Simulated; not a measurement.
Records of electronic-structure calculations.

```cif
data_pbi2
_symmetry_space_group_name_H-M 'P 1'
_symmetry_Int_Tables_number 1
_cell_length_a 4.6916
_cell_length_b 4.6916
_cell_length_c 18.6978
_cell_angle_alpha 90.000
_cell_angle_beta 90.000
_cell_angle_gamma 120.000
_cell_volume 356.43
loop_
_atom_site_label
_atom_site_type_symbol
_atom_site_fract_x
_atom_site_fract_y
_atom_site_fract_z
_atom_site_occupancy
I1 I 0.33333 0.66667 0.59364 1
Pb2 Pb 0.00000 0.00000 0.50000 1
I3 I 0.66667 0.33333 0.40636 1
_calc_subject 'Bands by layer and vacuum level of monolayer T-PbI2, strain +3 %'
_calc_method 'DFT, PBEsol, plane-wave PAW, scalar-relativistic; PAW set soft_1'
_calc_program 'unnamed code'
_calc_settings_of_one_run 'cutoff 420 eV, 6×6×1 k-mesh, Fermi-Dirac occupations, smearing width 0.02 eV, photon energies (21.2, 150, 900, 1486.7, 8047.8) eV, gaussian fwhm 0.35 eV, lorentzian fwhm at zero 0.1 eV, sample temperature 20 K, light linear, emission gaussian fwhm 0.5 eV, emission angle 30 deg from the normal, DOS method Gaussian, spectral half width 0.15 eV, supercell matrix ([1, 0, 0], [0, 1, 0], [0, 0, 1]), paw, PAW set soft 1'
_calc_cost '2 runs, 9.9 s in all on 4 threads of Intel Xeon at 2.60GHz (Ice Lake), shared host (the runs of this entry)'
_calc_notes 'The program’s warnings: xc potential rough in thin density. At 1486.7 eV the valence spectrum has its highest listed peaks within 13 eV at 0.7 eV (I 5p), 1.6 eV (I 5p) and 11.1 eV (I 5s), and the deeper Pb 5d line at 15.7 eV is higher still (without the spin–orbit splitting that a measurement shows). Spin–orbit coupling is left out, which matters for the heavy atoms here. The affinity uses the Kohn–Sham gap, which is too small, so the true affinity is lower and the true ionisation potential usually higher.'
_calc_ionisation_potential '6.44 eV'
_calc_electron_affinity_kohn_sham '4.15 eV'
```

[Logs are printed without paths, hosts, clocks, repeated set-up lines and the standing remarks that a program may print on its own settings, such as how far it seeks lower states.]

[Hosts, paths, dates, database ids (printed as entryN), source tags and the programs' standing remarks are cut or masked in the printed files.]

[Maps of the electrostatic potential energy from the program leave out the sawtooth potential of an applied field or a dipole correction, so their vacuum need not be flat; work functions include it.]
